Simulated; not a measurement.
# H_O in ThTi2O6 (C2/m): charge-transition levels and formation energies, part 2 of 2

Charge states of H_O in ThTi2O6 (C2/m), set against the band edges. Model: a cell of 36 host atoms with 1 O taken out and 1 H put in.

Place-levels on PBEsol runs: charge-transition levels and formation energies with image-charge correction and potential alignment at the atomic sites.

So far: Starting point; The runs of each charge state; Levels against the band edges, PBEsol.

### Step 3. Levels against the band edges, PBEsol (continued)

Levels between the charges placed, in eV above the valence top:

```
        gap (eV)  (+2/+1)  (+1/0)  (0/−1)
PBEsol      2.97    -0.11    2.98    2.97
```

Corrections by state:

```
charge  moment (μB)  image terms and alignment (eV)  band filling (eV)                                  ε used  over the lowest of its charge, as the program ranks them, band filling apart (eV)
    +2          1.0                          -0.276             -0.040  principal values (19.82, 32.71, 40.56)                                                                              0.000
    +1          0.0                          -0.115                  -  principal values (19.82, 32.71, 40.56)                                                                              0.000
     0          1.0                           0.000             -0.082                                       -                                                                              0.000
    −1          2.0                           0.067             -0.273  principal values (19.82, 32.71, 40.56)                                                                              0.000
    −1          0.0                           0.061                  -  principal values (19.82, 32.71, 40.56)                                                                              0.126
```

The charged structures listed were also run neutral, and place-levels reads from each pair, by the potential or the spins, how wide the charge is by which they differ; that can be the carrier of either run.

```
charge  rms radius (Å)  spread where it is widest against the cell (Å)  wide from (Å)  reading
    +2             3.5                                            1.87           0.97     wide
    +1             3.4                                            1.85           0.97     wide
    −1             4.2                                            2.32           0.97     wide
```

The neutral runs of these pairs need not share the spin of the lowest neutral state, and very wide values only mean spread over the cell.

From the program's caveats on the states, each cut to its opening words:

- charge +2 (1 μB), +1: it parts from the run at its places by a charge that spreads by about 1.9 Å along one vector (1 Å or more is wide), by its potential at epsilon [[5.55, 0, [...]
- charge +2 (1 μB): a band-filling correction moves a carrier to the host's band edge, which changes its energy by -0.040 eV
- charge +2 (1 μB): the host's ions (past the first shell or, of a walk that freed a part, those that it held) aren't shown at rest: they stand up to 0.211 Å off their sites, 0.70 [...]
- charge +2 (1 μB): its sublattices stand up to 0.0673 Å off the host's, which by the two runs' forces adds about +0.04 eV to its energy against the host's, and moves the band [...]
- charge +2 (1 μB): its displacements don't fall off away from the defect: farther atoms stand 0.053 Å off the host's places
- charge +1: its alignment with the host at atomic sites is doubtful: the mean over the far sites moves by -0.0705 eV from their farther parts to their nearer, more than [...]
- charge +1: its displacements don't fall off away from the defect: farther atoms stand 0.058 Å off the host's places
- charge 0 (1 μB): a band-filling correction moves a carrier to the host's band edge, which changes its energy by -0.082 eV
- charge 0 (1 μB): its alignment with the host at atomic sites is doubtful: the mean over the far sites moves by -0.0563 eV from their farther parts to their nearer, more than [...]
- charge 0 (1 μB): its displacements don't fall off away from the defect: farther atoms stand 0.075 Å off the host's places
- charge −1 (2 μB): it parts from the run at its places by a charge that spreads by about 2.3 Å along one vector (1 Å or more is wide), by its potential at epsilon [[5.55, 0, [...]
- charge −1 (2 μB): a band-filling correction moves a carrier to the host's band edge, which changes its energy by -0.273 eV
- charge −1 (2 μB): its alignment with the host at atomic sites is doubtful: the mean over the far sites moves by -0.1619 eV from their farther parts to their nearer, more than [...]
- charge −1 (2 μB): the host's ions (past the first shell or, of a walk that freed a part, those that it held) aren't shown at rest: they stand up to 0.175 Å off their sites, 0.99 [...]

Formation energies (eV), elemental references (Δμ(O) = 0.00 eV, Δμ(H) = 0.00 eV):

```
charge  Fermi level at the valence top  at the conduction bottom
    +2                            1.76                      7.70
    +1                            1.65                      4.62
     0                            4.63                      4.63
    −1                            7.60                      4.63
```

### Step 4. Effect of the sampling

The relaxations' own energies give the levels at their sampling, for comparison.

The input, levels.relax_mesh.yaml:

```yaml
host:
  run: host.relax.run
  levels_from: { run: edges.relax.run }
states: [qm1.relax.run, q0_M1.relax.run, qp1.relax.run, qp2_M1.relax.run, qm1_M2.relax.run]
chemical_potentials:
  O:
    energy: -558.282649
    dataset: "<sha256 of the dataset>"
  H:
    energy: -15.609288
    dataset: "<sha256 of the dataset>"
```

On the command line:

```sh
$ dft place-levels levels.relax_mesh.yaml -- --threads 4 --pin off --max-ram 7536MiB
```

Output:

```text
(+2/+1) 0.092 eV above the valence edge, 2.878 eV under the conduction edge
(+1/0) 2.992 eV above the valence edge, in the conduction band; not on the lower envelope
[...]
formation energy of charge +2: +1.435 eV with the Fermi level at the valence edge
formation energy of charge +1: +1.528 eV with the Fermi level at the valence edge
formation energy of charge 0: +4.519 eV with the Fermi level at the valence edge
formation energy of charge -1: +7.490 eV with the Fermi level at the valence edge
  edges by pbesol of host.levels_from (edges.relax.run), its mesh sampled to repeats of 30.47 Å (the valence edge +0.044 eV and the conduction edge -0.260 eV from those of the host's own run), gap 2.970 eV; the host is sampled to repeats of 7.62 Å
[... the lines on each state left out ...]
```

Wall time 0.15 s (4 threads of Arm Neoverse V1, shared host).

Levels between neighbouring charges, in eV above the valence top:

```
                       gap (eV)  (+2/+1)  (+1/0)  (0/−1)
the zone centre alone      2.97     0.09    2.99    2.97
 a 2×2×2 shifted mesh      2.97    -0.11    2.98    2.97
```

Going from the zone centre alone to a 2×2×2 shifted mesh moves formation energies against the elements by up to 0.33 eV; band-filling terms, which differ between samplings, are in these energies.

### Step 5. What a wrong or other choice does

The levels are placed again with one choice changed, to see how much they rest on it.

The input, levels.try0.yaml:

```yaml
host:
  run: host.point.run
  levels_from: { run: edges.point.run }
states: [qm1.point.run, q0_M1.point.run, qp1.point.run, qp2_M1.point.run, qm1_M2.point.run]
geometry_from:
  qm1.point.run: qm1.relax.run
  q0_M1.point.run: q0_M1.relax.run
  qp1.point.run: qp1.relax.run
  qp2_M1.point.run: qp2_M1.relax.run
  qm1_M2.point.run: qm1_M2.relax.run
  host.point.run: host.relax.run
chemical_potentials:
  O:
    energy: -558.282649
    dataset: "<sha256 of the dataset>"
  H:
    energy: -15.609288
    dataset: "<sha256 of the dataset>"
epsilon: 1.0001
static_epsilon: 1.0001
vertical:
  - { from: qm1.point.run, to: qm1.point_neutral.run }
  - { from: qp1.point.run, to: qp1.point_neutral.run }
  - { from: qp2_M1.point.run, to: qp2_M1.point_neutral.run }
  - { from: qm1_M2.point.run, to: qm1_M2.point_neutral.run }
```

On the command line:

```sh
$ dft place-levels levels.try0.yaml -- --threads 4 --pin off --max-ram 7536MiB
```

Output:

```text
[...]
(+1/0) 1.341 eV above the valence edge, 1.630 eV under the conduction edge
[...]
formation energy of charge +2: +3.479 eV with the Fermi level at the valence edge
formation energy of charge +1: +3.366 eV with the Fermi level at the valence edge
formation energy of charge 0: +4.707 eV with the Fermi level at the valence edge
formation energy of charge -1: +7.677 eV with the Fermi level at the valence edge
vertical -1 to 0: no energy, since no alignment is typed
vertical +1 to 0: no energy, since no alignment is typed
vertical +2 to 0: no energy, since no alignment is typed
vertical -1 to 0: no energy, since no alignment is typed
[...]
[... the lines on each state left out ...]
```

Wall time 0.5 s (4 threads).

The change: no screening of the image charge.

Levels in eV above the valence top; the changed ones are not the defect's:

```
           gap (eV)  (+2/+1)  (+1/0)  (0/−1)
  changed      2.97    -0.11    1.34    2.97
as set up      2.97    -0.11    2.98    2.97
```

The largest shift is 1.64 eV, band-filling terms included.

### Step 6. What came out

```yaml
gap_of_the_host: 2.97 eV (PBEsol)
level_plus_2_plus_1: 0.11 eV below the valence top (-0.15 eV above the valence top without the band-filling term)
level_plus_1_over_0: 2.98 eV above the valence top, past the conduction bottom, not a change between lowest states (3.06 eV above the valence top without the band-filling term)
level_0_minus_1: 2.97 eV above the valence top, at the conduction bottom, not a change between lowest states (3.16 eV above the valence top without the band-filling term)
lowest_of_the_charges_placed_just_above_the_valence_top_0p02_ev: +1
lowest_of_the_charges_placed_just_below_the_conduction_bottom_0p02_ev: +1
lowest_formation_energy_at_mid_gap_of_the_charges_run_elemental_references: 3.13 eV
```

In words: Of the charges placed (−1, 0, +1 and +2), +1 is the lowest from 0.02 eV above the valence top to 0.02 eV below the conduction bottom, a gap of 2.97 eV. States placed: +2 at 1 μB; +1 at 0 μB; 0 at 1 μB; −1 at 2 μB and 0 μB. Other spin states or structures, where not listed, weren't placed. The program finds carriers beyond a band edge of the host and adds a band-filling term at charge −1 (-0.27 eV), 0 (-0.08 eV) and +2 (-0.04 eV); steps to such a charge show no bound level, and a defect level inside a band would be read the same way. H is taken at its element; compounds, which aren't counted here, bound the chemical potentials and would shift these formation energies. Going from the zone centre alone to a 2×2×2 shifted mesh moves formation energies against the elements by up to 0.33 eV; band-filling terms, which differ between samplings, are in these energies. The program doubts the alignment of potentials for at least one state, a sign that the cell is small. Limits: the images are only 7.6 Å apart; PBEsol makes the gap too small and tends to spread out bound carriers; where a gas molecule sets a chemical potential or the host's formation energy, its binding is uncorrected; spin–orbit coupling, which can matter with heavy atoms, is left out; force components of up to 0.53 eV/Å remain in a run at the final settings.

[Logs are printed without paths, hosts, clocks, repeated set-up lines and the standing remarks that a program may print on its own settings, such as how far it seeks lower states.]

[Hosts, paths, dates, database ids (printed as entryN), source tags and the programs' standing remarks are cut or masked in the printed files.]

[Where a table of states has a column of steps, it counts the stored structures, which are thinned; the runs took as many ionic steps or more.]

[A defect's name tells the site on which it was built; relaxed atoms can leave that site.]

[For some hosts the program warned that the k-mesh of the response run may be too coarse for force constants and the static dielectric constant; such warnings are not shown here.]
